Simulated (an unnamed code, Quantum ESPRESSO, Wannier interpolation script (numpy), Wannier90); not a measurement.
# HfC: intrinsic spin Hall effect, part 2 of 3

Wanted: a Wannier model of HfC with spin–orbit coupling and its spin Hall conductivity.

Quantum ESPRESSO and Wannier90; PBE, plane waves, spinors with spin–orbit coupling; Wannier interpolation.

So far. Step 2 (The state with spin–orbit coupling): The run, held to time reversal, converged; its Fermi energy lies at 15.36 eV on this program's zero. Step 6 (Another try): The number of functions must equal the number of projections that were written, unless a subset of them is selected.

The database entry behind the starting cell differs from later determinations by our own check (about 0.2 % long), so it need not match the best structure at ambient conditions.

### Step 7. Wannier90

Level of this step: PBE plane-wave DFT on spinors with spin-orbit coupling, PseudoDojo norm-conserving fully relativistic potentials; Wannier functions (Wannier90).

The subspace is chosen for smoothness across the zone with the frozen states kept; with no localisation steps the functions are the projections of the trial orbitals on that subspace.

File w.win:

```
num_wann = 26
num_bands = 54
exclude_bands = 1-8
dis_win_max = 55.65
dis_froz_max = 18.36
dis_num_iter = 100
dis_conv_tol = 1e-7
dis_mix_ratio = 0.8
num_iter = 0
conv_tol = 1e-6
conv_window = 4
num_print_cycles = 50
guiding_centres = true
spinors = true
spn_formatted = true
write_u_matrices = true
begin projections
f=0.500000,0.500000,0.500000:s;p;d
f=0.000000,0.000000,0.000000:s;p
end projections
begin unit_cell_cart
ang
 0.00000000 2.32500000 2.32500000
 2.32500000 0.00000000 2.32500000
 2.32500000 2.32500000 0.00000000
end unit_cell_cart
begin atoms_frac
Hf 0.50000000 0.50000000 0.50000000
C 0.00000000 0.00000000 0.00000000
end atoms_frac
mp_grid = 5 5 5
begin kpoints
 0.0000000000 0.0000000000 0.0000000000
 0.0000000000 0.0000000000 0.2000000000
 0.0000000000 0.0000000000 0.4000000000
 ... (the rest of the uniform mesh)
end kpoints
```

Run with:

```console
$ OMP_NUM_THREADS=1 mpirun -n 2 wannier90.x w > wannier90.out
```

What it wrote:

```text
[excerpt: banners, tables of k-points and intermediate centres left out]
                                    SYSTEM
                                    ------
                              Lattice Vectors (Ang)
                    a_1     0.000000   2.325000   2.325000
                    a_2     2.325000   0.000000   2.325000
                    a_3     2.325000   2.325000   0.000000
                   Unit Cell Volume:      25.13616  (Ang^3)
                        Reciprocal-Space Vectors (Ang^-1)
                    b_1    -1.351223   1.351223   1.351223
                    b_2     1.351223  -1.351223   1.351223
                    b_3     1.351223   1.351223  -1.351223
 *----------------------------------------------------------------------------*
 |   Site       Fractional Coordinate          Cartesian Coordinate (Ang)     |
 +----------------------------------------------------------------------------+
 | hf   1   0.50000   0.50000   0.50000   |    2.32500   2.32500   2.32500    |
 | c    1   0.00000   0.00000   0.00000   |    0.00000   0.00000   0.00000    |
 *----------------------------------------------------------------------------*
                                ------------
                                K-POINT GRID
[... cut ...]
  WF centre and spread    8  (  2.325000,  2.325000,  2.325000 )     2.48057445
  WF centre and spread    9  (  2.325000,  2.325000,  2.325000 )     1.05056235
  WF centre and spread   10  (  2.325000,  2.325000,  2.325000 )     1.05056235
  WF centre and spread   11  (  2.325000,  2.325000,  2.325000 )     1.44543644
  WF centre and spread   12  (  2.325000,  2.325000,  2.325000 )     1.44543644
  WF centre and spread   13  (  2.325000,  2.325000,  2.325000 )     1.44543644
  WF centre and spread   14  (  2.325000,  2.325000,  2.325000 )     1.44543644
  WF centre and spread   15  (  2.325000,  2.325000,  2.325000 )     1.05056246
  WF centre and spread   16  (  2.325000,  2.325000,  2.325000 )     1.05056246
  WF centre and spread   17  (  2.325000,  2.325000,  2.325000 )     1.44543977
  WF centre and spread   18  (  2.325000,  2.325000,  2.325000 )     1.44543977
  WF centre and spread   19  ( -0.000000, -0.000000, -0.000000 )     0.74729411
  WF centre and spread   20  ( -0.000000, -0.000000,  0.000000 )     0.74729411
  WF centre and spread   21  (  0.000000, -0.000000, -0.000000 )     0.71209943
  WF centre and spread   22  ( -0.000000, -0.000000, -0.000000 )     0.71209943
  WF centre and spread   23  (  0.000000,  0.000000,  0.000000 )     0.71209951
  WF centre and spread   24  ( -0.000000,  0.000000,  0.000000 )     0.71209951
  WF centre and spread   25  (  0.000000, -0.000000, -0.000000 )     0.71209951
  WF centre and spread   26  ( -0.000000, -0.000000,  0.000000 )     0.71209951
  Sum of centres and spreads ( 41.850000, 41.850000, 41.850000 )    38.15763235
         Spreads (Ang^2)       Omega I      =    21.438540551
        ================       Omega D      =     0.001111247
                               Omega OD     =    16.717980550
    Final Spread (Ang^2)       Omega Total  =    38.157632348
 Writing checkpoint file w.chk... done
 *---------------------------------------------------------------------------*
 |                               PLOTTING                                    |
 *---------------------------------------------------------------------------*
 *===========================================================================*
 *===========================================================================*
 All done: wannier90 exiting
```

Wannier90's subspace iteration was stopped at its cap, which is common practice; the check of the interpolation is the first test of the model.

Read from the output:

| Item | Value |
| --- | --- |
| gauge-invariant spread | 21.44 Å² |
| diagonal spread | 0.001111 Å² |
| off-diagonal spread | 16.72 Å² |
| total spread | 38.16 Å² |

### Step 8. Check of the interpolation

Before any sum the model is held against the path.

File w.win:

```
(the same file with)
geninterp = true
```

Run with:

```console
$ OMP_NUM_THREADS=1 postw90.x w > geninterp.out
```

What it wrote:

```text
[excerpt: banners, tables of k-points and intermediate centres left out]
                                    SYSTEM
                                    ------
                              Lattice Vectors (Ang)
                    a_1     0.000000   2.325000   2.325000
                    a_2     2.325000   0.000000   2.325000
                    a_3     2.325000   2.325000   0.000000
                   Unit Cell Volume:      25.13616  (Ang^3)
                        Reciprocal-Space Vectors (Ang^-1)
                    b_1    -1.351223   1.351223   1.351223
                    b_2     1.351223  -1.351223   1.351223
                    b_3     1.351223   1.351223  -1.351223
 *----------------------------------------------------------------------------*
 |   Site       Fractional Coordinate          Cartesian Coordinate (Ang)     |
 +----------------------------------------------------------------------------+
 | hf   1   0.50000   0.50000   0.50000   |    2.32500   2.32500   2.32500    |
 | c    1   0.00000   0.00000   0.00000   |    0.00000   0.00000   0.00000    |
 *----------------------------------------------------------------------------*
 *-------------------------------- POSTW90 -----------------------------------*
 |  Number of Wannier Functions               :                26             |
 |  Number of electrons per state             :                 1             |
 |  Scissor shift applied to conduction bands :             0.000             |
 |  Number of valence bands                   :       not defined             |
 |  Fermi energy (eV)                         :             0.000             |
 |  Output verbosity (1=low, 5=high)          :                 1             |
 |  Timing Level (1=low, 5=high)              :                 1             |
[... cut ...]
 |  Global interpolation k-points defined     :                 F             |
 *----------------------------------------------------------------------------*
 *----------------------------------------------------------------------------*
 *------------------------Generic Band Interpolation--------------------------*
 |  Compute Properties at given k-points      :                 T             |
 |  Calculate band gradients                  :                 F             |
 |  Write data into a single file             :                 T             |
 *----------------------------------------------------------------------------*
 *---------------------------------- K-MESH ----------------------------------*
 +----------------------------------------------------------------------------+
 |                    Distance to Nearest-Neighbour Shells                    |
 |                    ------------------------------------                    |
 |          Shell             Distance (Ang^-1)          Multiplicity         |
 |          -----             -----------------          ------------         |
 +----------------------------------------------------------------------------+
 | The b-vectors are chosen automatically                                     |
 | The following shells are used:                       1                     |
 +----------------------------------------------------------------------------+
 |                        Shell   # Nearest-Neighbours                        |
 |                        -----   --------------------                        |
 |                          1               8                                 |
 +----------------------------------------------------------------------------+
 | Completeness relation is fully satisfied [Eq. (B1), PRB 56, 12847 (1997)]  |
 +----------------------------------------------------------------------------+
 |                  b_k Vectors (Ang^-1) and Weights (Ang^2)                  |
 |                  ----------------------------------------                  |
 |            No.         b_k(x)      b_k(y)      b_k(z)        w_b           |
 |            ---        --------------------------------     --------        |
 +----------------------------------------------------------------------------+
 |                           b_k Directions (Ang^-1)                          |
 |                           -----------------------                          |
 |            No.           x           y           z                         |
 |            ---        --------------------------------                     |
 +----------------------------------------------------------------------------+
 Reading restart information from file w.chk :
 written on   at 21:46:09 ... done
 *---------------------------------------------------------------------------*
 |                      Generic Band Interpolation routines                  |
 *---------------------------------------------------------------------------*
 |                                All done.                                  |
 *---------------------------------------------------------------------------*
 *===========================================================================*
 *===========================================================================*
 All done: postw90 exiting
```

Wannier model against the run's bands. Electronic bands along the path, in eV, zero at the Fermi level; # counts the bands kept:

```tsv
point	#1	#2	#3	#4	#5	#6	#7	#8
Γ	0.93	0.93	1.12	1.12	1.12	1.12	1.35	1.35
halfway	-3.51	-3.51	-0.52	-0.52	-0.44	-0.44	-0.23	-0.23
X	-2.61	-2.61	-1.74	-1.74	-0.17	-0.17	0.18	0.18
halfway	-2.74	-2.74	-2.17	-2.17	-0.58	-0.58	0.39	0.39
U	-3.53	-3.53	-2.67	-2.67	-1.57	-1.57	1.70	1.70
halfway	-3.86	-3.86	-2.70	-2.70	-2.19	-2.19	3.77	3.77
K	-3.53	-3.53	-2.67	-2.67	-1.57	-1.57	1.70	1.70
halfway	-3.69	-3.69	-2.25	-2.25	-1.89	-1.89	2.88	2.88
Γ	0.93	0.93	1.12	1.12	1.12	1.12	1.35	1.35
halfway	-2.98	-2.98	-1.72	-1.72	-1.66	-1.66	3.02	3.02
L	-6.05	-6.05	-2.99	-2.99	-2.90	-2.90	5.46	5.46
```

The same for DFT:

```tsv
point	#1	#2	#3	#4	#5	#6	#7	#8
Γ	0.93	0.93	1.12	1.12	1.12	1.12	1.35	1.35
X	-2.65	-2.65	-1.71	-1.71	-0.19	-0.19	0.16	0.16
U	-3.52	-3.52	-2.67	-2.67	-1.56	-1.56	1.65	1.65
K	-3.52	-3.52	-2.67	-2.67	-1.56	-1.56	1.65	1.65
Γ	0.93	0.93	1.12	1.12	1.12	1.12	1.35	1.35
L	-6.09	-6.09	-2.99	-2.99	-2.90	-2.90	5.34	5.34
```

Read from the output:

* miss along the path near the Fermi energy, r.m.s.: 0.0159 eV
* miss along the path near the Fermi energy, largest: 0.0771 eV

### Step 9. Berry-phase sums

Now the model is summed over the zone. Several meshes show the convergence; the finer ones use the symmetry of the state to skip equivalent points.

A script takes Wannier90's subspace and gauge as they are, with no iterations of its own, and reads the exact spin matrices. Pairs of states closer than 0.02 eV are damped in the spin and orbital sums (the key broadening serves the optics alone). Meshes are rounded to multiples of the Wannier mesh, and the results are averaged over the point group, which imposes its zeros and equalities. The key l_leaves_out drops the listed p shells from the orbital operator. 

File berry.in:

```
seed = w
model = wannier90
reduce_mesh = true
fermi_energy = 15.36382
temperature = 300
threads = 2
electrons = 8
meshes = 30 30 30  60 60 60  95 95 95
outer_window = 2.91 55.65
frozen_window = 2.91 18.36
l_leaves_out = 2  # p shells of the metals
broadening = 0.05
```

Run with:

```console
$ python berry.py berry.in
```

What it wrote:

```text
Wannier interpolation of Berry-phase quantities

 bands 54, functions 26, k-points 125 (5 5 5), neighbours 8
 states in the outer window: 46 to 52; frozen: 8 to 14
 subspace: Omega_I = 21.4385 A^2 [...]; least singular value of the projections 3.37e-02; [...]; share on the trial orbitals 0.9661
 total spread 38.1576 A^2
   n      centre (A)                     spread (A^2)
   1    2.3250    2.3250    2.3250     2.3161
   2    2.3250    2.3250    2.3250     2.3161
   3    2.3250    2.3250    2.3250     2.4805
   4    2.3250    2.3250    2.3250     2.4805
   5    2.3250    2.3250    2.3250     2.4806
   6    2.3250    2.3250    2.3250     2.4806
[...]
sums are averaged over 96 operations of the point group (48 with time reversal)
 Fermi level of the model for 8 electrons at 300 K: 15.4741 eV (+110 meV from the typed one)
 model ready after 4 s

 anomalous Hall conductivity at the Fermi level (S/cm)
   mesh            T = 0: yz          zx          xy    |  T: yz          zx          xy       seconds   points summed
   30   30   30          0.0         0.0         0.0  |         0.0         0.0         0.0      14.9     27000
   60   60   60          0.0         0.0         0.0  |         0.0         0.0         0.0       5.1      9000
   95   95   95          0.0         0.0         0.0  |         0.0         0.0         0.0      15.3     27500
 mesh 30 30 30: spin Hall z:xy x:yz y:zx    -551.5    -551.5    -551.5; orbital     746.8     746.8     746.8; Nernst   0.000   0.000   0.000
 mesh 60 60 60: spin Hall z:xy x:yz y:zx    -552.4    -552.4    -552.4; orbital     749.0     749.0     749.0; Nernst   0.000   0.000   0.000
 mesh 95 95 95: spin Hall z:xy x:yz y:zx    -552.5    -552.5    -552.5; orbital     746.9     746.9     746.9; Nernst   0.000   0.000   0.000
 largest part removed by the averaging on the shifted mesh 30 30 30 (noise of model and mesh): ahc 0, shc 5, ohc 11

 at the Fermi level, T = 300 K: states below 8.000, density of states 0.277 /eV a cell
[...]
plasma energies xx yy zz (eV):    3.259    3.259    3.259
[...]
spin Hall conductivity ((hbar/e) S/cm); rows current, columns field
   x         0.0        0.0        0.0
             0.0        0.0     -552.5
             0.0      552.5        0.0
   y         0.0        0.0      552.5
             0.0        0.0        0.0
          -552.5        0.0        0.0
   z         0.0     -552.5        0.0
           552.5        0.0        0.0
             0.0        0.0        0.0
 orbital (atom-centred) Hall conductivity ((hbar/e) S/cm); rows current, columns field
   x         0.0        0.0        0.0
             0.0        0.0      746.9
             0.0     -746.9        0.0
   y         0.0        0.0     -746.9
             0.0        0.0        0.0
           746.9        0.0        0.0
   z         0.0      746.9        0.0
          -746.9        0.0        0.0
             0.0        0.0        0.0
[...]
done after 40 s
```

The job ended after 40 s (2 threads; peak memory 0.34 GiB).

Counting electrons on the dense mesh moves the Fermi energy by +110 meV from the typed one; the mesh and smearing of the self-consistent run and the miss of the model all enter. All sums of the script use the moved value.

The model follows the run's bands within 1.5 eV of the Fermi energy to 16 meV r.m.s. and 77 meV at worst, inside the 50 and 400 meV that were set as limits.

On the meshes from coarse to fine the spin Hall component z:xy at 300 K reads -552, -552 and -552 (hbar/e) S/cm. The last step changes it by under 1 %, so at the Fermi energy the sum has settled for this model.

T = 300 K, mesh [95, 95, 95]. Spin Hall conductivity, z:xy = x:yz = y:zx against shift of the Fermi energy, zero at the neutral filling:

```tsv
shift of the Fermi energy (eV)	spin Hall conductivity, z:xy = x:yz = y:zx ((hbar/e) S/cm)
-1.50	-12.6
-1.35	-24.3
-1.20	-45.4
-1.05	-79.6
-0.95	-114
-0.80	-198
-0.65	-387
-0.50	-803
-0.35	-954
-0.20	-819
-0.05	-623
0.00	-552
0.05	-470
0.20	-279
0.35	-195
0.50	-141
0.65	-105
0.80	-106
0.95	-111
1.05	-111
1.20	-106
1.35	-73.2
1.50	-43.6
```

Lorentzian half width 0.05 eV; sound only where both levels lie in the frozen window. Table of interband conductivity, Re xx = Re yy = Re zz by photon energy:

```tsv
photon energy (eV)	interband conductivity, Re xx = Re yy = Re zz (S/cm)
0.0000	408
0.2500	962
0.5000	2531
0.7500	3734
1.0000	3840
1.2500	3681
1.5000	3696
1.7500	3917
2.0000	4379
2.2500	4328
2.5000	4368
2.7500	4276
3.0000	4289
3.2500	4237
3.5000	4337
3.7500	4395
4.0000	4489
4.2500	4727
4.5000	4967
4.7500	5211
5.0000	5496
5.2500	5943
5.5000	5845
5.7500	6256
6.0000	6027
```

(Continued in part 3 of 3.)

[Logs and program files are shortened in this print: banners, set-up blocks, solver, clock and traceback lines can be left out without a mark of their own.]

[Logs are printed without paths, hosts, clocks, repeated set-up lines and the standing remarks that a program may print on its own settings, such as how far it seeks lower states.]

[Hosts, paths, dates, database ids (printed as entryN), source tags and the programs' standing remarks are cut or masked in the printed files.]

[Where a cell is said to come from a database of computed structures, the database is the Materials Project.]

[Lattice constants of own cells that a recipe calls measured were typed without a cited source.]

[This study's Quantum ESPRESSO runs used version 7.5.]
